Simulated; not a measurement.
## Charge state −1 of V_O (site 1) in ZrO2 (P2_1/c)

One charge state (−1) of a vacancy in ZrO2 (P2_1/c), run in a cell of 48 host atoms with 1 O taken out.

Method: plane-wave PAW DFT, r2SCAN; relaxation and single points of a defect supercell at fixed charge in a uniform background.

**1. Set-up**

The cell holds 47 atoms: 16 Zr and 31 O. Cell: a = 9.552 Å, b = 8.562 Å, c = 9.552 Å, α = 110.9°, β = 113.6°, γ = 108.1°. It derives from ZrO2 (space group P2_1/c). Nearest the centre at fractional (0.382, 0.536, 0.397): Zr2 at 2.15 Å, Zr11 at 2.17 Å, Zr13 at 2.26 Å, Zr6 at 2.27 Å, O21 at 2.55 Å, O29 at 2.59 Å, O25 at 2.67 Å, O28 at 2.67 Å. The cell carries charge −1.

The host's dielectric constants go in as inputs: principal values (4.99, 5.46, 5.48) for the electrons alone, principal values (17.55, 22.75, 24.92) with the ions, computed on the host (DFPT, PBEsol, on the r2SCAN cell), and a cell off the functional's own equilibrium shifts the ionic part.

The cell's shortest repeat is 8.6 Å.

The run is spin-polarised, with the moment locked to 1 μB.

**2. Geometry, r2SCAN**

Each atom starts 0.05 Å or so off its site in a random direction. Forces are taken at one point at (¼, ¼, ¼). The cell holds 1 electron more than the neutral one, with a uniform background that keeps it neutral on the whole. The electron count is odd, so at least one spin is unpaired; this run locks the moment at 1 μB.

Contents of qm1_M1.relax/input.yaml:

```yaml
crystal:
  lattice:
    - [-6.0240142, 5.22701853, 5.25565336]
    - [4.28047292, -5.22701853, 5.2591817]
    - [6.0240142, 5.22701853, -5.25565336]
  atoms:
    - { symbol: Zr, position: [0.37406424, 0.25704826, 0.84087228] }
    - { symbol: Zr, position: [0.37406424, 0.75704826, 0.34087228] }
    - { symbol: Zr, position: [0.87406424, 0.25704826, 0.34087228] }
    - { symbol: Zr, position: [0.87406424, 0.75704826, 0.84087228] }
    - { symbol: Zr, position: [0.41617598, 0.00704826, 0.13298402] }
    - { symbol: Zr, position: [0.41617598, 0.50704826, 0.63298402] }
    - { symbol: Zr, position: [0.91617598, 0.00704826, 0.63298402] }
    - { symbol: Zr, position: [0.91617598, 0.50704826, 0.13298402] }
    - { symbol: Zr, position: [0.08382402, 0.49295174, 0.86701598] }
    - { symbol: Zr, position: [0.08382402, 0.99295174, 0.36701598] }
    - { symbol: Zr, position: [0.58382402, 0.49295174, 0.36701598] }
    - { symbol: Zr, position: [0.58382402, 0.99295174, 0.86701598] }
    - { symbol: Zr, position: [0.12593576, 0.24295174, 0.15912772] }
    - { symbol: Zr, position: [0.12593576, 0.74295174, 0.65912772] }
    - { symbol: Zr, position: [0.62593576, 0.24295174, 0.65912772] }
    - { symbol: Zr, position: [0.62593576, 0.74295174, 0.15912772] }
    - { symbol: O, position: [0.00516793, 0.45661479, 0.61775793] }
    - { symbol: O, position: [0.00516793, 0.95661479, 0.11775793] }
    - { symbol: O, position: [0.50516793, 0.45661479, 0.11775793] }
    - { symbol: O, position: [0.50516793, 0.95661479, 0.61775793] }
    - { symbol: O, position: [0.33885686, 0.20661479, 0.20144686] }
    - { symbol: O, position: [0.33885686, 0.70661479, 0.70144686] }
    - { symbol: O, position: [0.83885686, 0.20661479, 0.70144686] }
    - { symbol: O, position: [0.83885686, 0.70661479, 0.20144686] }
    - { symbol: O, position: [0.13973257, 0.28624497, 0.40388444] }
    - { symbol: O, position: [0.13973257, 0.78624497, 0.90388444] }
    - { symbol: O, position: [0.63973257, 0.28624497, 0.90388444] }
    - { symbol: O, position: [0.63973257, 0.78624497, 0.40388444] }
    - { symbol: O, position: [0.11763947, 0.46375503, 0.1034876] }
    - { symbol: O, position: [0.11763947, 0.96375503, 0.6034876] }
    - { symbol: O, position: [0.61763947, 0.46375503, 0.6034876] }
    - { symbol: O, position: [0.61763947, 0.96375503, 0.1034876] }
    - { symbol: O, position: [0.38236053, 0.03624497, 0.8965124] }
    - { symbol: O, position: [0.38236053, 0.53624497, 0.3965124] }
    - { symbol: O, position: [0.88236053, 0.03624497, 0.3965124] }
    - { symbol: O, position: [0.88236053, 0.53624497, 0.8965124] }
    - { symbol: O, position: [0.36026743, 0.21375503, 0.59611556] }
    - { symbol: O, position: [0.36026743, 0.71375503, 0.09611556] }
    - { symbol: O, position: [0.86026743, 0.21375503, 0.09611556] }
    - { symbol: O, position: [0.86026743, 0.71375503, 0.59611556] }
    - { symbol: O, position: [0.16114314, 0.29338521, 0.79855314] }
    - { symbol: O, position: [0.16114314, 0.79338521, 0.29855314] }
    - { symbol: O, position: [0.66114314, 0.29338521, 0.29855314] }
    - { symbol: O, position: [0.66114314, 0.79338521, 0.79855314] }
    - { symbol: O, position: [0.49483207, 0.04338521, 0.38224207] }
    - { symbol: O, position: [0.49483207, 0.54338521, 0.88224207] }
    - { symbol: O, position: [0.99483207, 0.04338521, 0.88224207] }
    - { symbol: O, position: [0.99483207, 0.54338521, 0.38224207] }
  supercell: [1, 1, 1]
  defects: [{ vacancy: 33 }]
total_charge: -1
basis:
  ecutwfc: 500
  xc_grid: 2
hamiltonian:
  xc: r2scan
  pseudopotentials: { kind: paw, paw: { folder: soft_1 } }
kpoints:
  mp_grid: { grid: [1, 1, 1], shift: [0.25, 0.25, 0.25] }
magnetization:
  spin_polarized: true
  initial_magnetization: 1
  spin_locking: { lock_magnetization: hard }
scf:
  occupations: { method: fixed }
  max_iter: 60
output:
  forces: true
  charged_corrections:
    epsilon: [[5.41, 0.0, 0.17], [0.0, 5.46, 0.0], [0.17, 0.0, 5.06]]
    static_epsilon: [[24.57, 0.0, 1.56], [0.0, 22.75, 0.0], [1.56, 0.0, 17.9]]
relax:
  f_tol: 0.02
  max_steps: 80
  random_displacement: { amplitude: 0.05, seed: 3617 }
checkpoint:
  write: "../qm1_M1.relax.run"
  compress: false
  write_wavefunctions: true
  write_every: 100000
```

Command:

```bash
dft run input.yaml --threads 4 --pin off --max-ram 7536MiB --backend cpu --events-out ev --progress --plain --runs-dir out
```

Numbers of over 12 decimals in the logs are rounded to 6 here.

The program printed:

```text
[... repeated set-up lines and file paths are left out, and long positions are rounded to six places ...]
Warning: This run holds its total moment fixed (magnetization.spin_locking.lock_magnetization: hard) and mixes its density by anderson or broyden (scf.mixing.algorithm, typed or taken by auto). [...]
Engine: dft, aarch64-unknown-linux-gnu
Pseudopotentials: kind: paw
Pseudopotential: Zr, paw, valence charge 12, recommended cutoff 500 eV (meta_gga), soft_1/Zr.paw
Pseudopotential: O, paw, valence charge 6, recommended cutoff 500 eV (meta_gga), soft_1/O.paw
Functional definition: r2SCAN
  parameter k0 = 0.174
  parameter k1 = 0.065
  parameter a1 = 4.9479
  exchange = r2scan_x(k0 = k0, k1 = k1, a1 = a1)
  correlation = r2scan_c
Crystal: 47 atoms, lattice volume = 566.380 Å³
Basis set: ecut = 500 eV, 14407 PW (Γ), exchange–correlation on 144×128×144 points (8 copies of the dense FFT grid, shifted against one another)
Bands: 237, of which v1, the nominal top of the filled ones, is band 190 counted from 1 (189 counted from 0)
Symmetry: 1 space group operations
k-points: 1
Non-local potential: Zr, projectors of the file, l = 0: 3, l = 1: 2, l = 2: 2, l = 3: 1
Non-local potential: O, projectors of the file, l = 0: 2, l = 1: 2, l = 2: 1
PAW form: soft (Blöchl's): semilocal exchange-correlation on the pseudo side does not see the compensation charge
PAW frozen core: Zr, regenerated for the run's functional (the file was generated under x = pbe(κ = 0.804, μ = 0.219515), c = pbe(β = 0.066725))
PAW frozen core: O, regenerated for the run's functional (the file was generated under x = pbe(κ = 0.804, μ = 0.219515), c = pbe(β = 0.066725))
PAW one-centre angular grid: Zr, 590 points (default); XC on 160 Gauss nodes
PAW one-centre angular grid: O, 302 points (default); XC on 160 Gauss nodes
Initial density: superposition of atomic densities (chi_scale 0.1, normalization cell, long waves kept (reshape's long-wave potential 0.21 eV rms))
Starting moments: Σ|m| = 1 μB on 47 of 47 sites
Initial wavefunctions: pseudopotential atomic-orbital guess
Functional: x = r2scan, c = r2scan; τ floored in thin density (d = 2e-4 eV/Å³)
SCF iter   1: F=—  HF=-84822.386253 eV  |F-HF|=—  |Δ(HF+E_count)|=         —  Δρ=2.89e-2 (↑2.85e-2 ↓2.89e-2)  dr2=2.25e1  dr2_τ=9.48e-1  dr2_m=5.28e-2  M=1.000 μB ∫|m|=1.037 μB  β_m=1.20  ethr=3.10e-3  ⟨swp⟩=5.0  Hψ=1318  notcnv=0  defer=90
preconditioner: auto → Resta (q_TF=auto, 2.552 Å⁻¹)  ε∞=5.2  [insulator: Δε(μ)=0.377 eV  Ē_g=12.133 eV  n_scr=160 (ndim 8)  ℏωp=24.7 eV  f_vac=0.000  ε∞_Penn≈5.2]
spin=Collinear: Resta preconditioning applied to the charge; magnetization (m = ρ↑ − ρ↓) channel mixes plain (no charge-response kernel on spin).
SCF iter   2: F=—  HF=-84823.181088 eV  |F-HF|=—  |Δ(HF+E_count)|=   7.95e-1  Δρ=2.11e-2 (↑2.09e-2 ↓2.11e-2)  dr2=1.12e1  dr2_τ=1.16e-1  dr2_m=1.63e-3  M=1.000 μB ∫|m|=1.098 μB  β_m=1.20  ethr=3.10e-3  ⟨swp⟩=3.0  Hψ=767  notcnv=0  defer=87  κ⁻¹=1.0e0(r=1)
SCF iter   3: F=—  HF=-84824.419988 eV  |F-HF|=—  |Δ(HF+E_count)|=    1.24e0  Δρ=1.17e-2 (↑1.16e-2 ↓1.17e-2)  dr2=2.76e0  dr2_τ=3.54e-2  dr2_m=1.69e-3  M=1.000 μB ∫|m|=1.143 μB  β_m=1.20  ethr=2.96e-3  ⟨swp⟩=3.5  Hψ=835  notcnv=0  defer=88  κ⁻¹=1.4e-1(r=2)
SCF iter   4: F=—  HF=-84824.648880 eV  |F-HF|=—  |Δ(HF+E_count)|=   2.29e-1  Δρ=5.86e-3 (↑5.86e-3 ↓5.36e-3)  dr2=6.65e-1  dr2_τ=8.49e-3  dr2_m=2.61e-3  M=1.000 μB ∫|m|=1.119 μB  β_m=1.20  ethr=7.28e-4  ⟨swp⟩=3.0  Hψ=591  notcnv=0  defer=91  κ⁻¹=2.9e-2(r=3)
SCF iter   5: F=—  HF=-84824.633868 eV  |F-HF|=—  |Δ(HF+E_count)|=   1.50e-2  Δρ=2.43e-3 (↑2.06e-3 ↓2.43e-3)  dr2=1.79e-1  dr2_τ=1.29e-3  dr2_m=8.78e-4  M=1.000 μB ∫|m|=1.106 μB  β_m=1.20  ethr=1.76e-4  ⟨swp⟩=3.5  Hψ=740  notcnv=0  defer=91  κ⁻¹=5.4e-3(r=4)
SCF iter   6: F=—  HF=-84824.631720 eV  |F-HF|=—  |Δ(HF+E_count)|=   2.15e-3  Δρ=1.20e-3 (↑1.20e-3 ↓1.11e-3)  dr2=2.56e-2  dr2_τ=5.27e-4  dr2_m=7.26e-4  M=1.000 μB ∫|m|=1.095 μB  β_m=1.20  ethr=4.73e-5  ⟨swp⟩=3.5  Hψ=714  notcnv=0  defer=91  κ⁻¹=1.7e-3(r=5)
SCF iter   7: F=—  HF=-84824.637405 eV  |F-HF|=—  |Δ(HF+E_count)|=   5.69e-3  Δρ=9.26e-4 (↑9.26e-4 ↓8.99e-4)  dr2=1.56e-2  dr2_τ=2.50e-4  dr2_m=9.06e-5  M=1.000 μB ∫|m|=1.094 μB  β_m=1.20  ethr=6.75e-6  ⟨swp⟩=2.5  Hψ=709  notcnv=0  defer=91  κ⁻¹=2.7e-4(r=6)
SCF iter   8: F=—  HF=-84824.641416 eV  |F-HF|=—  |Δ(HF+E_count)|=   4.01e-3  Δρ=4.73e-4 (↑4.73e-4 ↓4.34e-4)  dr2=3.17e-3  dr2_τ=7.39e-5  dr2_m=1.21e-4  M=1.000 μB ∫|m|=1.098 μB  β_m=1.20  ethr=4.12e-6  ⟨swp⟩=3.5  Hψ=777  notcnv=0  defer=91  κ⁻¹=8.6e-5(r=7)
SCF iter   9: F=—  HF=-84824.642893 eV  |F-HF|=—  |Δ(HF+E_count)|=   1.48e-3  Δρ=2.04e-4 (↑2.04e-4 ↓1.88e-4)  dr2=9.11e-4  dr2_τ=1.31e-5  dr2_m=2.02e-5  M=1.000 μB ∫|m|=1.095 μB  β_m=1.20  ethr=8.36e-7  ⟨swp⟩=2.0  Hψ=735  notcnv=0  defer=91  κ⁻¹=3.9e-5(r=8)
SCF iter  10: F=—  HF=-84824.643038 eV  |F-HF|=—  |Δ(HF+E_count)|=   1.45e-4  Δρ=1.03e-4 (↑1.03e-4 ↓1.02e-4)  dr2=2.04e-4  dr2_τ=4.32e-6  dr2_m=1.99e-6  M=1.000 μB ∫|m|=1.094 μB  β_m=1.20  ethr=2.40e-7  ⟨swp⟩=3.0  Hψ=760  notcnv=0  defer=91  κ⁻¹=1.7e-5(r=8)
SCF iter  11: F=—  HF=-84824.643117 eV  |F-HF|=—  |Δ(HF+E_count)|=   7.85e-5  Δρ=5.10e-5 (↑5.10e-5 ↓4.78e-5)  dr2=3.78e-5  dr2_τ=9.70e-7  dr2_m=7.59e-7  M=1.000 μB ∫|m|=1.094 μB  β_m=1.20  ethr=5.38e-8  ⟨swp⟩=2.0  Hψ=655  notcnv=0  defer=91  κ⁻¹=1.2e-5(r=8)
SCF iter  12: F=—  HF=-84824.643137 eV  |F-HF|=—  |Δ(HF+E_count)|=   2.09e-5  Δρ=2.85e-5 (↑2.83e-5 ↓2.85e-5)  dr2=1.26e-5  dr2_τ=3.12e-7  dr2_m=9.52e-8  M=1.000 μB ∫|m|=1.094 μB  β_m=1.20  ethr=9.97e-9  ⟨swp⟩=2.5  Hψ=697  notcnv=0  defer=91  κ⁻¹=1.9e-5(r=8)
SCF iter  13: F=—  HF=-84824.643145 eV  |F-HF|=—  |Δ(HF+E_count)|=   7.27e-6  Δρ=1.37e-5 (↑1.37e-5 ↓1.34e-5)  dr2=3.32e-6  dr2_τ=6.61e-8  dr2_m=7.97e-8  M=1.000 μB ∫|m|=1.094 μB  β_m=1.20  ethr=2.64e-9  ⟨swp⟩=4.0  Hψ=1243  notcnv=0  κ⁻¹=1.0e-5(r=8)
SCF iter  14: F=-84824.643146 eV  HF=-84824.643146 eV  |F-HF|=6.94e-8  |Δ(HF+E_count)|=   1.04e-6  Δρ=6.93e-6 (↑6.68e-6 ↓6.93e-6)  dr2=9.46e-7  dr2_τ=1.46e-8  dr2_m=1.65e-8  M=1.000 μB ∫|m|=1.094 μB  ethr=8.76e-10  ⟨swp⟩=3.0  Hψ=1226  notcnv=0
SCF 1 converged in 14 iterations: F = -84824.643146 eV  dr2 = 9.46e-7
  greatest PAW one-centre occupation: 1.005 electrons in one spin orbital (limit 2), on the Zr atom at site 1 (counted from 0), in its partial waves of l = 0
relax step   1: F+E_penalty+E_count = -84824.64314562 eV  Δ(F+E_penalty+E_count) = +0.000e0 eV  max|allowed force component| = 2.223e0 eV/Å  Δτ_max = 0.0000 Å  (14 SCF iters, dr2 threshold 1.00e-5 eV, accepted)
[... the SCF cycles and remarks between the steps are left out from here to the last step ...]
[...]
SCF iter   3: F=—  HF=-84825.813477 eV  |F-HF|=—  |Δ(HF+E_count)|=   3.09e-5  Δρ=8.07e-5 (↑7.99e-5 ↓8.07e-5)  dr2=1.06e-4  dr2_τ=1.83e-6  dr2_m=8.50e-8  M=1.000 μB ∫|m|=1.103 μB  β_m=1.20  ethr=9.06e-8  ⟨swp⟩=2.5  Hψ=531  notcnv=0  defer=78  κ⁻¹=2.3e-2(r=2)
SCF iter   4: F=—  HF=-84825.813495 eV  |F-HF|=—  |Δ(HF+E_count)|=   1.82e-5  Δρ=2.51e-5 (↑2.48e-5 ↓2.51e-5)  dr2=1.21e-5  dr2_τ=1.76e-7  dr2_m=2.30e-8  M=1.000 μB ∫|m|=1.103 μB  β_m=1.20  ethr=2.79e-8  ⟨swp⟩=2.0  Hψ=661  notcnv=0  defer=78  κ⁻¹=1.1e-3(r=3)
SCF iter   5: F=—  HF=-84825.813663 eV  |F-HF|=—  |Δ(HF+E_count)|=   1.67e-4  Δρ=1.19e-5 (↑1.16e-5 ↓1.19e-5)  dr2=2.93e-6  dr2_τ=3.75e-8  dr2_m=9.35e-9  M=1.000 μB ∫|m|=1.103 μB  β_m=1.20  ethr=3.20e-9  ⟨swp⟩=3.0  Hψ=725  notcnv=0  defer=78  κ⁻¹=2.6e-4(r=4)
SCF iter   6: F=—  HF=-84825.813663 eV  |F-HF|=—  |Δ(HF+E_count)|=   5.39e-7  Δρ=5.82e-6 (↑5.67e-6 ↓5.82e-6)  dr2=6.40e-7  dr2_τ=8.24e-9  dr2_m=2.71e-9  M=1.000 μB ∫|m|=1.103 μB  β_m=1.20  ethr=7.74e-10  ⟨swp⟩=2.0  Hψ=658  notcnv=0  defer=78  κ⁻¹=7.0e-5(r=5)
SCF iter   7: F=—  HF=-84825.813663 eV  |F-HF|=—  |Δ(HF+E_count)|=   1.64e-7  Δρ=3.12e-6 (↑3.12e-6 ↓3.07e-6)  dr2=1.71e-7  dr2_τ=2.49e-9  dr2_m=6.30e-10  M=1.000 μB ∫|m|=1.103 μB  β_m=1.20  ethr=1.69e-10  ⟨swp⟩=2.0  Hψ=697  notcnv=0  defer=78  κ⁻¹=1.6e-5(r=6)
SCF iter   8: F=—  HF=-84825.813663 eV  |F-HF|=—  |Δ(HF+E_count)|=   5.64e-8  Δρ=1.39e-6 (↑1.37e-6 ↓1.39e-6)  dr2=2.79e-8  dr2_τ=5.20e-10  dr2_m=3.94e-10  M=1.000 μB ∫|m|=1.103 μB  β_m=1.20  ethr=2.64e-11  ⟨swp⟩=4.0  Hψ=1243  notcnv=0  κ⁻¹=3.8e-6(r=7)
SCF iter   9: F=-84825.813663 eV  HF=-84825.813663 eV  |F-HF|=2.21e-9  |Δ(HF+E_count)|=   1.02e-8  Δρ=7.81e-7 (↑7.80e-7 ↓7.81e-7)  dr2=1.12e-8  dr2_τ=1.60e-10  dr2_m=5.00e-11  M=1.000 μB ∫|m|=1.103 μB  ethr=7.36e-12  ⟨swp⟩=3.5  Hψ=1211  notcnv=0
SCF 8 converged in 9 iterations: F = -84825.813663 eV  dr2 = 1.12e-8
relax step   8: F+E_penalty+E_count = -84825.81366345 eV  Δ(F+E_penalty+E_count) = -3.396e-4 eV  max|allowed force component| = 1.992e-2 eV/Å  Δτ_max = 0.0052 Å  (9 SCF iters, accepted)
NSCF: frozen V_eff on 1 k-points
the band table was solved once a step of the walk had ended and its energy, with any forces and stress, was formed, with the checks that follow a solve (2120 applications of the Hamiltonian). They found nothing against the state; [...]
iter 1 solved again at ethr=2.95e-12 eV; its pass at ethr=3.10e-3 eV (dr2=1.12e-8 eV) is discarded
SCF iter   1: F=—  HF=-84825.813663 eV  |F-HF|=—  |Δ(HF+E_count)|=         —  Δρ=7.81e-7 (↑7.81e-7 ↓7.81e-7)  dr2=1.12e-8  dr2_τ=1.60e-10  dr2_m=5.01e-11  M=1.000 μB ∫|m|=1.103 μB  β_m=1.20  ethr=2.95e-12  ⟨swp⟩=2.0  Hψ=1693  notcnv=0
SCF iter   2: F=-84825.813663 eV  HF=-84825.813663 eV  |F-HF|=1.85e-9  |Δ(HF+E_count)|=   1.62e-9  Δρ=5.91e-7 (↑5.87e-7 ↓5.91e-7)  dr2=6.63e-9  dr2_τ=8.71e-11  dr2_m=2.75e-12  M=1.000 μB ∫|m|=1.103 μB  ethr=2.94e-12  ⟨swp⟩=2.0  Hψ=835  notcnv=0
SCF 9 converged in 2 iterations: F = -84825.813663 eV  dr2 = 6.63e-9
NSCF: frozen V_eff on 1 k-points
the band table was solved once a step of the walk had ended and its energy, with any forces and stress, was formed, with the checks that follow a solve (1479 applications of the Hamiltonian). They found nothing against the state; [...]
SCF converged after 2 iterations
Stability not checked: this state was not tested for a lower state beside it, because the mixer in use, unlike msr1, does not test its closes by its own steps (another_mixer; see scf.mixing.algorithm and scf.lower_state_search)
Magnetization: 1.0000 μB (190.0000 up, 189.0000 down)
Absolute magnetization: 1.1163 μB (∫|ρ↑−ρ↓|, with the PAW one-centre terms)
Spin contamination: 0.0078 ħ² per cell (⟨S²⟩ above its minimum at these occupations)
Per-site moments (μB) at R_I (Å): [(0.00936668, 0.836738), (0.089909, 0.865583), (0.00237272, 0.834989), [... 44 left out ...]
Free energy (F): -84825.813663 eV
Harris-Foulkes:  -84825.813663 eV  (|F-HF|=1.85e-9)
Internal energy: -84825.813663 eV  (E = F + TS)
E sigma→0 (E₀):  -84825.813663 eV
Fermi energy:    13.626569 (↑ 13.626569, ↓ 12.418127) eV
--- Per-component energies (eV) ---
  E_band       = -1867.010837
  E_kinetic    = 10366.450513
  E_local      = -19997.628045  (includes V_loc(G=0)·N_el)
  E_nonlocal   = 2753.922670
  E_hartree    = 6997.077154
  E_xc         = -4629.074039
  E_vxc        = -6464.864548  (∫ρ·V_xc dr)
  E_paw        = -52798.136844  (= ΣΔE_a)
  E_vpaw       = -2913.858167  (= ΣTr[D̂ρ^β])
  E_aug_tail   = 0.008236  (compensation charges beyond the density's cutoff)
  E_vtau       = 394.804399  (kinetic-family band-sum trace: ∫τ·v_τ [+ j·A + Jᵃ·Aᵃ] dr)
  E_ewald      = -27514.807264
  E_core_change = -3.626044  (= ΣΔE_core)
  E_smearing   = -0.000000  (= −TS)
  E_closure    = 0.000000  (closes the sum)
  E_deformation_potential = -19.956179  (in the stress; not in F)
  Σ components = -84825.813663   (vs F -84825.813663, Δ=0.00e0)
--- Forces (eV/Å), atoms counted from 1 ---
  atom   1  Zr    -0.00766577    -0.00668674     0.00785071
  atom   2  Zr     0.00708485     0.00013528    -0.01132459
  [... 3 atoms left out ...]
  atom   6  Zr     0.00663909     0.00530707     0.00447278
  [... 4 atoms left out ...]
  atom  11  Zr     0.01094765    -0.00538628    -0.00464403
  [... 1 atom left out ...]
  atom  13  Zr    -0.00301727     0.00278191     0.00159138
  [... 6 atoms left out ...]
  atom  20  O      0.00052163     0.00880034    -0.00057125
  atom  21  O      0.01843564    -0.00923785    -0.01376557
  [... 3 atoms left out ...]
  atom  25  O     -0.01246048    -0.00232249     0.01200226
  [... 2 atoms left out ...]
  atom  28  O     -0.01257969     0.00034924     0.00113884
  atom  29  O     -0.00941892    -0.00801659     0.00060289
  [... 1 atom left out ...]
  atom  31  O     -0.00187791    -0.00625754    -0.00457461
  [... 16 atoms left out ...]
  max |Σ_I F_I| component: 6.82e-4 eV/Å
--- Charged-cell corrections in eV (Makov–Payne, q = -1.000 e, ε = [[24.570, 0.000, 1.560], [0.000, 22.750, 0.000], [1.560, 0.000, 17.900]]) ---
  F (periodic)     = -84825.813663  (uncorrected; the corrections below are reported, never added to it)
  E_corr1          = +0.116282  (monopole, q²α_M/2ε̄L, of the cell on which ε is isotropic)
  F Makov-Payne    = -84825.697382  (F + E_corr1; no measured alignment; for a localised charge, not one spread in a band: unchecked)
  no potential alignment in this run, which stands beside a crystal: run the host's input off dft write-host-input, and read the two finished runs by dft place-levels (neither reads a slab, a wire or a sheet, whose cell leaves a vacuum)
--- Band table (eV) ---
  k-point 0 ↑: bands = ["-39.1927", "-39.1693", "-39.1575", "-39.1539", [... 229 left out ...] "17.1939", "17.2149", "17.3038", "17.3576"]
  k-point 0 ↓: bands = ["-39.1899", "-39.1616", "-39.1515", "-39.1475", [... 229 left out ...] "17.2315", "17.2624", "17.3320", "17.3892"]
--- Relaxed structure (8 steps of the walk, 6 accepted, 0 SCFs on fresh bases) ---
  F+E_penalty+E_count = -84825.81366345 eV   max|allowed force component| = 1.992e-2 eV/Å
  atoms:
    - { symbol: Zr, position: [0.376393, 0.258546, 0.842740] }
    - { symbol: Zr, position: [0.374154, 0.747574, 0.338726] }
    [... 3 atoms left out ...]
    - { symbol: Zr, position: [0.414693, 0.505374, 0.631609] }
    [... 4 atoms left out ...]
    - { symbol: Zr, position: [0.573603, 0.493586, 0.366376] }
    [... 1 atom left out ...]
    - { symbol: Zr, position: [0.129132, 0.247830, 0.159521] }
    [... 6 atoms left out ...]
    - { symbol: O, position: [0.506229, 0.955055, 0.618572] }
    - { symbol: O, position: [0.339026, 0.206390, 0.207481] }
    [... 3 atoms left out ...]
    - { symbol: O, position: [0.143707, 0.291511, 0.402828] }
    [... 2 atoms left out ...]
    - { symbol: O, position: [0.637943, 0.785742, 0.406650] }
    - { symbol: O, position: [0.115790, 0.465847, 0.105753] }
    [... 1 atom left out ...]
    - { symbol: O, position: [0.616506, 0.462342, 0.603103] }
    [... 16 atoms left out ...]
```

It took 4.6 min on 4 threads of Arm Neoverse V1, shared host; peak memory 2.3 GiB; 18 min of CPU time.

Relaxation path:

| step | energy less that of the first step (eV) | largest force component (eV/Å) |
| --- | --- | --- |
| 1 | 0.0000 | 2.2233 |
| 2 | -0.7729 | 0.9273 |
| 3 | -1.1330 | 0.4618 |
| 4 | -1.1107 | 0.5651 |
| 5 | -1.1604 | 0.2059 |
| 6 | -1.1531 | 0.4271 |
| 7 | -1.1702 | 0.0431 |
| 8 | -1.1705 | 0.0199 |

Relaxation steps 4, 6 were tried and not accepted.

The atoms that moved most (Å, from the sites as typed, ahead of the random displacement, the mean shift of all atoms taken out):

| atom | dx | dy | dz | length |
| --- | --- | --- | --- | --- |
| Zr11 | 0.061 | -0.063 | -0.045 | 0.098 |
| Zr2 | -0.053 | 0.036 | -0.036 | 0.073 |
| O19 | -0.050 | 0.020 | 0.037 | 0.066 |
| O25 | -0.007 | -0.015 | 0.057 | 0.059 |
| O21 | 0.035 | 0.031 | -0.030 | 0.056 |
| Zr13 | 0.005 | -0.009 | 0.043 | 0.044 |
| O29 | 0.035 | -0.011 | -0.008 | 0.038 |
| O47 | 0.029 | -0.015 | -0.017 | 0.037 |

The largest force component ends at 0.0199 eV/Å, within the tolerance of 0.02 eV/Å. The energy fell by 1.17 eV, counted from the randomly displaced start.

The atoms nearest to the centre after the run:

```csv
atom,distance (Å)
Zr11,2.077
Zr2,2.086
Zr13,2.230
Zr6,2.264
O21,2.538
O29,2.596
O25,2.611
O28,2.636
```

[end of part 1 of 2]

[Logs are printed without paths, hosts, clocks, repeated set-up lines and the standing remarks that a program may print on its own settings, such as how far it seeks lower states.]

[Hosts, paths, dates, database ids (printed as entryN), source tags and the programs' standing remarks are cut or masked in the printed files.]

[A defect's name tells the site on which it was built; relaxed atoms can leave that site.]

[For some hosts the program warned that the k-mesh of the response run may be too coarse for force constants and the static dielectric constant; such warnings are not shown here.]
